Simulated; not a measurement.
**How the geometry moves the gap of CdSe (Cadmoselite)**

Aim: gaps of CdSe (Cadmoselite) at the database cell and after a full relaxation.

Main program and level: unnamed code; PBE, HSE06 and G0W0, plane waves, PAW.

The database entry behind the starting cell differs from later determinations by our own check (inner coordinate of an old entry), so it need not match the best structure at ambient conditions.

**1. The starting structure**

Symmetry: P6_3mc, No. 186, hexagonal system. The conventional cell has a = 4.300 Å, b = 4.300 Å, c = 7.020 Å, α = 90.00°, β = 90.00°, γ = 120.00°. Cd has 4 Se at 2.61 to 2.70 Å nearest. Se has 4 Cd at 2.61 to 2.70 Å nearest. Farther neighbours and most contacts between anions are not listed.

The cell and positions come from the Crystallography Open Database and are kept as given unless a step says otherwise. The default PAW set here is soft_2. Its files were made with PBE.

**2. PBE bands at the given cell**

Levels along a band path, at the cheap level, show where the edges lie and whether the meshes to come will hold them.

This step: DFT, PBE, plane waves, PAW.

input.yaml reads:

```yaml
crystal:
  lattice:
    - [4.3, 0.0, 0.0]
    - [-2.15, 3.7239092363, 0.0]
    - [0.0, 0.0, 7.02]
  atoms:
    - { symbol: Cd, position: [0.3333333333, 0.6666666667, 0.0] }
    - { symbol: Cd, position: [0.6666666667, 0.3333333333, 0.5] }
    - { symbol: Se, position: [0.3333333333, 0.6666666667, 0.385] }
    - { symbol: Se, position: [0.6666666667, 0.3333333333, 0.885] }
kpoints:
  mp_grid: { grid: [6, 6, 4] }
  band_path:
    path:
      - [[0.0, 0.0, 0.0], [0.5, 0.0, 0.0], [0.33333333, 0.33333333, 0.0], [0.0, 0.0, 0.0], [0.0, 0.0, 0.5], [0.5, 0.0, 0.5], [0.33333333, 0.33333333, 0.5], [0.0, 0.0, 0.5]]
      - [[0.5, 0.0, 0.5], [0.5, 0.0, 0.0]]
      - [[0.33333333, 0.33333333, 0.5], [0.33333333, 0.33333333, 0.0]]
    npoints: 10
hamiltonian:
  xc: pbe
scf:
  occupations: { method: fermi_dirac, width: 0.02 }
  n_extra_bands: 5
output:
  eigenvalues: true
  write_density: true
  write_potential: true
  elf: true
  volumetric_format: npy
```

Run with:

```
> dft run input.yaml --threads 3 --pin off --max-ram 92160MiB --backend cuda --events-out ev --progress --plain --runs-dir out --devices 1 --max-vram 13GiB
```

Numbers of over 12 decimals in the logs are rounded to 6 here.

The log of the run:

```text
scf.n_extra_bands = 5 over 36 filled bands (N_el = 72.0): the run solves 41 bands
GPUs: using 1 of 1 available (devices: 1).
Engine: dft, x86_64-unknown-linux-gnu
Pseudopotentials: kind: paw
Pseudopotential: Cd, paw, valence charge 20, recommended cutoff 420 eV (normal), Cd.paw
Pseudopotential: Se, paw, valence charge 16, recommended cutoff 420 eV (normal), Se.paw
Functional definition: PBE
  parameter kappa = 0.804
  parameter beta = 0.066725
  exchange = pbe_x(kappa = kappa, mu = beta*pi^2/3)
  correlation = pbe_c(beta = beta)
device memory: the entry about to start is reckoned to put 1.7 GiB on a device that reports 38.7 GiB free (of which the cap on the GPU budget leaves the run 13.0 GiB)
GPU FFT provider: cuFFT
GPU libraries: cuBLAS 13.8.2, cuFFT 12.4.0, cuSOLVER 12.3.4
Crystal: 4 atoms, lattice volume = 112.410 Å³
Basis set: ecut = 420 eV, 2189 PW (Γ)
Bands: 41, of which v1, the nominal top of the filled ones, is band 36 counted from 1 (35 counted from 0)
Symmetry: 12 space group operations
Space group: P63mc (ITA 186), of the structure as read, at distance tolerance 4.8e-5 Å
k-points: 21 of 144 (time reversal used)
Non-local potential: Cd, projectors of the file, l = 0: 3, l = 1: 2, l = 2: 2, l = 3: 1
Non-local potential: Se, projectors of the file, l = 0: 2, l = 1: 2, l = 2: 3, l = 3: 1
PAW form: soft (Blöchl's): semilocal exchange-correlation on the pseudo side does not see the compensation charge
PAW one-centre angular grid: Cd, 590 points (default); XC on 64 Gauss nodes
PAW one-centre angular grid: Se, 590 points (default); XC on 64 Gauss nodes
Initial density: superposition of atomic densities (neutral atoms: chi_scale 0, normalization atom), corrected by the library's trained network
Initial wavefunctions: pseudopotential atomic-orbital guess
GPU buffer pool allocated for 43200 grid points (all kernels)
GPU transforms: local potential and band sums: pruned to the plane-wave sphere, on 30×30×48
Functional: x = pbe(κ = 0.804, μ = 0.219515), c = pbe(β = 0.066725)
SCF iter   1: F=—  HF=-27449.505389 eV  |F-HF|=—  |Δ(HF+E_count)|=         —  Δρ=8.61e-4  dr2=1.66e-3  ethr=1.77e-3  ⟨swp⟩=6.2  Hψ=3025  notcnv=0
preconditioner: auto → Resta (q_TF=auto, 2.533 Å⁻¹)  ε∞=4.6  [insulator: Δε(μ)=0.690 eV  Ē_g=11.103 eV  σ=0.020 eV  W_gap=1.00  n_scr=34 (ndim 8)  ℏωp=21.0 eV  f_vac=0.201  D(μ)=0.00/eV (n_scr^D=0)  ε∞_Penn≈4.6]
SCF iter   2: F=—  HF=-27449.506489 eV  |F-HF|=—  |Δ(HF+E_count)|=   1.10e-3  Δρ=4.77e-4  dr2=4.60e-4  ethr=2.31e-6  ⟨swp⟩=2.1  Hψ=1526  notcnv=0
SCF iter   3: F=—  HF=-27449.507026 eV  |F-HF|=—  |Δ(HF+E_count)|=   5.38e-4  Δρ=2.03e-4  dr2=4.30e-5  ethr=6.39e-7  ⟨swp⟩=2.0  Hψ=1296  notcnv=0
SCF iter   4: F=—  HF=-27449.507892 eV  |F-HF|=—  |Δ(HF+E_count)|=   8.66e-4  Δρ=9.40e-5  dr2=1.09e-5  ethr=5.97e-8  ⟨swp⟩=2.2  Hψ=1314  notcnv=0
SCF iter   5: F=—  HF=-27449.507908 eV  |F-HF|=—  |Δ(HF+E_count)|=   1.63e-5  Δρ=2.89e-5  dr2=1.48e-6  ethr=1.52e-8  ⟨swp⟩=2.0  Hψ=1172  notcnv=0
SCF iter   6: F=—  HF=-27449.507910 eV  |F-HF|=—  |Δ(HF+E_count)|=   1.65e-6  Δρ=1.06e-5  dr2=1.19e-7  ethr=2.05e-9  ⟨swp⟩=2.0  Hψ=1449  notcnv=0
SCF iter   7: F=-27449.507910 eV  HF=-27449.507910 eV  |F-HF|=1.23e-9  |Δ(HF+E_count)|=   2.34e-7  Δρ=6.25e-6  dr2=3.76e-8  ethr=1.39e-10  ⟨swp⟩=4.2  Hψ=2560  notcnv=0
SCF 1 converged in 7 iterations: F = -27449.507910 eV  dr2 = 3.76e-8
[...]
device memory: the entry about to start is reckoned to put 1.9 GiB on a device that reports 38.7 GiB free (of which the cap on the GPU budget leaves the run 13.0 GiB)
NSCF: frozen V_eff on 93 k-points
SCF converged after 7 iterations
Free energy (F): -27449.507910 eV
Harris-Foulkes:  -27449.507910 eV  (|F-HF|=1.23e-9)
Internal energy: -27449.507910 eV  (E = F + TS)
E sigma→0 (E₀):  -27449.507910 eV
Fermi energy:    7.838686 eV
--- Per-component energies (eV) ---
  E_band       = -1779.169595
  E_kinetic    = 1248.264109
  E_local      = -12776.526027  (includes V_loc(G=0)·N_el)
  E_nonlocal   = -1124.724092
  E_hartree    = 6078.130255
  E_xc         = -562.483137
  E_vxc        = -640.395797  (∫ρ·V_xc dr)
  E_paw        = -11989.165099  (= ΣΔE_a)
  E_vpaw       = -642.067560  (= ΣTr[D̂ρ^β])
  E_aug_tail   = -0.001150  (compensation charges beyond the density's cutoff)
  E_ewald      = -8323.002769
  E_smearing   = -0.000000  (= −TS)
  E_closure    = -0.000000  (closes the sum)
  Σ components = -27449.507910   (vs F -27449.507910, Δ=0.00e0)
--- Band table (eV; the first three rows and the last of 21) ---
  k-point 0: bands = [... 32 lower, 6.7624, 7.4667, 7.4783, 7.4783, 8.1802, 9.6002, 13.3664, 13.3664, ... 1 higher]
  k-point 1: bands = [... 32 lower, 6.8602, 6.8602, 7.3656, 7.3656, 9.2058, 9.7042, 13.1751, 13.4484, ... 1 higher]
  k-point 2: bands = [... 32 lower, 7.1055, 7.1055, 7.1055, 7.1055, 9.8171, 9.8171, 13.2984, 13.2984, ... 1 higher]
  k-point 20: bands = [... 32 lower, 4.9956, 4.9956, 6.4231, 6.4231, 11.2795, 11.2795, 13.3971, 13.3971, ... 1 higher]
```

Wall time 8.4 s (1 × NVIDIA H100 80GB HBM3 (shared by 6 runs) with 3 threads of AMD EPYC 7R13 (Zen 3), shared host); peak memory 0.92 GiB; 4.8 s of CPU time.

Reading the cycles: dr2 is the Hartree energy of the density residual (eV), the measure of convergence; HF is the Harris–Foulkes estimate of the energy, which meets the free energy F at convergence.

This step gave:

| Item | Value |
| --- | --- |
| filled bands | 36 |
| gap | 0.7019 eV |
| valence top at | Γ |
| conduction bottom at | Γ |
| least direct gap | 0.7019 eV |

The gap is direct, at Γ.

**3. The relaxed cell**

Cell and ions were relaxed with PBE; that run is not shown. It left this cell:

The structure is hexagonal, space group P6_3mc (No. 186). The conventional cell has a = 4.383 Å, b = 4.383 Å, c = 7.154 Å, α = 90.00°, β = 90.00°, γ = 120.00°. Nearest to Cd lie 4 Se at 2.68 to 2.69 Å. Nearest to Se lie 4 Cd at 2.68 to 2.69 Å. Farther neighbours and most contacts between anions are not listed.

**4. PBE at the relaxed cell**

The cell differs from the one that the last finished run ended in (a 4.300 → 4.383 Å, b 4.300 → 4.383 Å, c 7.020 → 7.154 Å).

input.yaml, the sections that differ from step 2:

```yaml
crystal:
  lattice:
    - [4.3833784177, 0.0, 0.0]
    - [-2.1916892089, 3.7961170641, 0.0]
    - [0.0, 0.0, 7.1535489298]
  atoms:
    - { symbol: Cd, position: [0.3333333333, 0.6666666667, 0.0045812171] }
    - { symbol: Cd, position: [0.6666666667, 0.3333333333, 0.5045812171] }
    - { symbol: Se, position: [0.3333333333, 0.6666666667, 0.3804187829] }
    - { symbol: Se, position: [0.6666666667, 0.3333333333, 0.8804187829] }
output:
  eigenvalues: true
# kpoints, hamiltonian, scf: as in step 2
```

The log of the run:

```text
[...]
GPUs: using 1 of 1 available (devices: 1).
[...]
GPU FFT provider: cuFFT
GPU libraries: cuBLAS 13.8.2, cuFFT 12.4.0, cuSOLVER 12.3.4
Crystal: 4 atoms, lattice volume = 119.034 Å³
Basis set: ecut = 420 eV, 2333 PW (Γ)
Bands: 41, of which v1, the nominal top of the filled ones, is band 36 counted from 1 (35 counted from 0)
Symmetry: 12 space group operations
[...]
--- Band table (eV; the first three rows and the last of 21) ---
  k-point 0: bands = [... 32 lower, 6.0096, 6.6530, 6.6955, 6.6955, 7.2377, 8.8398, 12.5573, 12.5573, ... 1 higher]
  k-point 1: bands = [... 32 lower, 6.1030, 6.1030, 6.5872, 6.5872, 8.2802, 8.9228, 12.4009, 12.6450, ... 1 higher]
  k-point 2: bands = [... 32 lower, 6.3378, 6.3378, 6.3378, 6.3378, 8.9564, 8.9564, 12.4506, 12.4506, ... 1 higher]
  k-point 20: bands = [... 32 lower, 4.4922, 4.4922, 5.6838, 5.6838, 10.3564, 10.3564, 12.5028, 12.5028, ... 1 higher]
[key lines of the parts left out:]
SCF converged after 7 iterations
Free energy (F): -27449.584790 eV
Fermi energy:    6.974179 eV
```

The job ended after 16 s (1 × NVIDIA H100 80GB HBM3 (shared by 6 runs) with 3 threads; peak memory 0.92 GiB; 14 s of CPU time).

Numbers from this step:

- gap: 0.5422 eV
- valence top at: Γ
- conduction bottom at: Γ
- least direct gap: 0.5422 eV

The gap is direct, at Γ.

**5. HSE06 at the relaxed cell**

HSE06 mixes in a quarter of exact exchange at short range. Exchange couples all pairs of k points, which makes a full band path dear, so levels are read on the mesh and at chosen points.

This step: DFT, HSE06, plane waves, PAW.

input.yaml, the sections that differ from step 4:

```yaml
kpoints:
  mp_grid: { grid: [6, 6, 2] }
  band_path:
    path:
      - [0.0, 0.0, 0.0]
      - [0.5, 0.0, 0.0]
      - [0.33333333, 0.33333333, 0.0]
      - [0.0, 0.0, 0.5]
      - [0.5, 0.0, 0.5]
      - [0.33333333, 0.33333333, 0.5]
    npoints: 1
hamiltonian:
  xc: hse06
scf:
  occupations: { method: fixed }
  n_extra_bands: 5
# crystal, output: as in step 4
```

The log of the run:

```text
[...]
GPUs: using 1 of 1 available (devices: 1).
[...]
davidson cushion auto → on  (no smearing: the cushion is to keep the highest requested band from converging to the state above it; pin scf.eigensolver.cushion to override)
[...]
GPU FFT provider: cuFFT
GPU libraries: cuBLAS 13.8.2, cuFFT 12.4.0, cuSOLVER 12.3.4
Crystal: 4 atoms, lattice volume = 119.034 Å³
Basis set: ecut = 420 eV, 2333 PW (Γ)
[...]
Fermi energy:    6.125690 eV
[...]
--- Band table (eV; the first three rows and the last of 14) ---
  k-point 0: bands = [... 32 lower, 5.3849, 6.0789, 6.1257, 6.1257, 7.5901, 9.2235, 13.0000, 13.0000, ... 1 higher]
  k-point 1: bands = [... 32 lower, 5.7396, 5.7396, 5.7396, 5.7396, 9.3327, 9.3327, 12.8826, 12.8826, ... 1 higher]
  k-point 2: bands = [... 32 lower, 4.8109, 5.0791, 5.8819, 5.9385, 8.8365, 10.1641, 12.3378, 13.3541, ... 1 higher]
  k-point 13: bands = [... 32 lower, 3.7569, 3.7569, 5.0409, 5.0409, 10.7956, 10.7956, 12.8218, 12.8218, ... 1 higher]
[key lines of the parts left out:]
Free energy (F): -27460.262715 eV
```

Wall time 43 s (1 × NVIDIA H100 80GB HBM3 (shared by 6 runs) with 3 threads); peak memory 1.3 GiB.

This step gave:

```yaml
gap: 1.464 eV
valence_top_at: Γ
conduction_bottom_at: Γ
least_direct_gap: 1.464 eV
```

The gap stands +0.92 eV against PBE.

**6. G0W0 at the relaxed cell**

Now the one-shot GW correction: screening in the RPA, then the self-energy of the levels asked for.

This step: G0W0 on PBE, plane waves, PAW.

input.yaml reads:

```yaml
crystal:
  lattice:
    - [4.3833784177, 0.0, 0.0]
    - [-2.1916892089, 3.7961170641, 0.0]
    - [0.0, 0.0, 7.1535489298]
  atoms:
    - { symbol: Cd, position: [0.3333333333, 0.6666666667, 0.0045812171] }
    - { symbol: Cd, position: [0.6666666667, 0.3333333333, 0.5045812171] }
    - { symbol: Se, position: [0.3333333333, 0.6666666667, 0.3804187829] }
    - { symbol: Se, position: [0.6666666667, 0.3333333333, 0.8804187829] }
kpoints:
  mp_grid: { grid: [6, 6, 2] }
hamiltonian:
  xc: pbe
scf:
  occupations: { method: fixed }
gw:
  n_empty_bands: 355
  ecut_chi: 120
  qp_bands: [v2, c2]
  qp_kpoints: band_edges
  screening: { model: contour_deformation }
```

The log of the run:

```text
GPUs: using 1 of 1 available (devices: 1).
[...]
GPU FFT provider: cuFFT
GPU libraries: cuBLAS 13.8.2, cuFFT 12.4.0, cuSOLVER 12.3.4
Crystal: 4 atoms, lattice volume = 119.034 Å³
Basis set: ecut = 420 eV, 2333 PW (Γ)
Bands: 44, of which v1, the nominal top of the filled ones, is band 36 counted from 1 (35 counted from 0)
Symmetry: 12 space group operations
[...]
k-points: 14 of 72
[...]
4    36      6.1778   -18.6421     2.0886   -15.9908  0.7023     5.5703     5.6151  root ?
[...]
13    35      5.6847   -17.9393     2.2626   -15.0796  0.6960     5.0364     5.0877  root
    13    36      5.6847   -17.9393     2.2626   -15.0796  0.6960     5.0364     5.0877  root
    13    37     10.3568    -8.2489    -4.1554   -12.5939  0.7251    10.5496    10.5463  root
    13    38     10.3568    -8.2489    -4.1554   -12.5939  0.7251    10.5496    10.5463  root
[key lines of the parts left out:]
SCF converged after 7 iterations
Free energy (F): -27449.582408 eV
Fermi energy:    6.694340 eV
```

Run time: 46 s. Hardware: 1 × NVIDIA H100 80GB HBM3 (shared by 6 runs) with 3 threads; peak memory 1.7 GiB.

Numbers from this step:

```yaml
bands_summed: 391
rpa_eps_infinity_on_this_mesh_eigenvalues: 22.58, 24.13, 24.13
plane_waves_in_the_screening_matrix: 337
g0w0_gap_on_the_mesh: 1.105 eV
k_of_the_valence_top: 0, 0, 0
k_of_the_conduction_bottom: 0, 0, 0
starting_gap_on_the_mesh: 0.5432 eV
least_direct_g0w0_gap_on_the_computed_points: 1.105 eV
```

The gap on the mesh goes from 0.54 eV to 1.11 eV, a correction of +0.56 eV. Between the two edge states, bare exchange in place of the xc potential would open the gap by 5.74 eV, and correlation takes back 5.18 eV.

**7. G0W0 at the given cell**

input.yaml reads:

```yaml
crystal:
  lattice:
    - [4.3, 0.0, 0.0]
    - [-2.15, 3.7239092363, 0.0]
    - [0.0, 0.0, 7.02]
  atoms:
    - { symbol: Cd, position: [0.3333333333, 0.6666666667, 0.0] }
    - { symbol: Cd, position: [0.6666666667, 0.3333333333, 0.5] }
    - { symbol: Se, position: [0.3333333333, 0.6666666667, 0.385] }
    - { symbol: Se, position: [0.6666666667, 0.3333333333, 0.885] }
kpoints:
  mp_grid: { grid: [6, 6, 2] }
hamiltonian:
  xc: pbe
scf:
  occupations: { method: fixed }
gw:
  n_empty_bands: 335
  ecut_chi: 120
  qp_bands: [v2, c2]
  qp_kpoints: band_edges
  screening: { model: contour_deformation }
```

The log of the run:

```text
GPUs: using 1 of 1 available (devices: 1).
[...]
GPU FFT provider: cuFFT
GPU libraries: cuBLAS 13.8.2, cuFFT 12.4.0, cuSOLVER 12.3.4
Crystal: 4 atoms, lattice volume = 112.410 Å³
Basis set: ecut = 420 eV, 2189 PW (Γ)
Bands: 44, of which v1, the nominal top of the filled ones, is band 36 counted from 1 (35 counted from 0)
Symmetry: 12 space group operations
[...]
k-points: 14 of 72
[...]
1    38      9.8167    -9.1606    -3.7368   -13.0571  0.7489     9.9780     9.9763  root
[...]
13    35      6.4237   -18.2252     2.2674   -15.3318  0.7120     5.7385     5.7977  root
    13    36      6.4237   -18.2252     2.2674   -15.3318  0.7120     5.7385     5.7977  root
    13    37     11.2799    -8.1039    -4.1492   -12.4559  0.7417    11.4858    11.4827  root
    13    38     11.2799    -8.1039    -4.1492   -12.4559  0.7417    11.4858    11.4827  root
[key lines of the parts left out:]
SCF converged after 6 iterations
Free energy (F): -27449.506470 eV
Fermi energy:    7.476923 eV
```

Run time: 40 s. Hardware: 1 × NVIDIA H100 80GB HBM3 (shared by 6 runs) with 3 threads; peak memory 1.6 GiB.

Numbers from this step:

| Quantity | Value |
| --- | --- |
| bands summed | 371 |
| RPA ε∞ on this mesh (eigenvalues) | 15.58, 15.58, 15.85 |
| plane waves in the screening matrix | 325 |
| G0W0 gap on the mesh | 1.333 eV |
| k of the valence top | 0, 0, 0 |
| k of the conduction bottom | 0, 0, 0 |
| starting gap on the mesh | 0.7031 eV |
| least direct G0W0 gap on the computed points | 1.333 eV |

The gap on the mesh goes from 0.70 eV to 1.33 eV, a correction of +0.63 eV. Between the two edge states, bare exchange in place of the xc potential would open the gap by 5.88 eV, and correlation takes back 5.25 eV.

**8. Together**

G0W0 rows are gaps on the mesh, lowered by the amount that the mesh misses the start's edges, a rough step that assumes the same correction there.

```csv
level,given cell (eV),relaxed cell (eV),change (eV)
PBE,0.70,0.54,−0.16
HSE06,-,1.46,-
G0W0@PBE,1.33,1.11,−0.23
```

**9. Outcome**

| Property | Result |
| --- | --- |
| volume change | +5.9 % |
| PBE, given cell | 0.70 eV |
| PBE, relaxed cell | 0.54 eV |
| HSE06, relaxed cell | 1.46 eV |
| G0W0@PBE, relaxed cell | 1.11 eV |
| G0W0@PBE, given cell | 1.33 eV |
| known limits | not at the basis limit; no spin-orbit coupling; coarse k mesh |

Relaxation changes the volume by +5.9 % and the gap by −0.16 eV (PBE) and −0.23 eV (G0W0@PBE). Bands and cutoff are finite, so the gap is not at the basis limit. The miss can reach some tenths of an eV and take either sign; the mesh is an error of its own. The 6×6×2 mesh is coarse for this cell (its supercell is 14 Å along the shortest edge). The RPA ε∞ on it, from the PBE start, is 15.58 and 15.85; such meshes misread the long-range screening, most where the gap is narrow. The many-body steps are scalar-relativistic: spin-orbit coupling is not in them.

[Paths, hosts, dates, memory and timing lines, banners, echoed tables and standing remarks are left out of the program output.]

[Logs are printed without paths, hosts, clocks, repeated set-up lines and the standing remarks that a program may print on its own settings, such as how far it seeks lower states.]

[Runs of the session that timed out or met a known fault of the program may be left out.]

[Cells called generated may have been cut or substituted from an entry of the Crystallography Open Database or the Materials Project.]

[Hosts, paths, dates, database ids (printed as entryN), source tags and the programs' standing remarks are cut or masked in the printed files.]
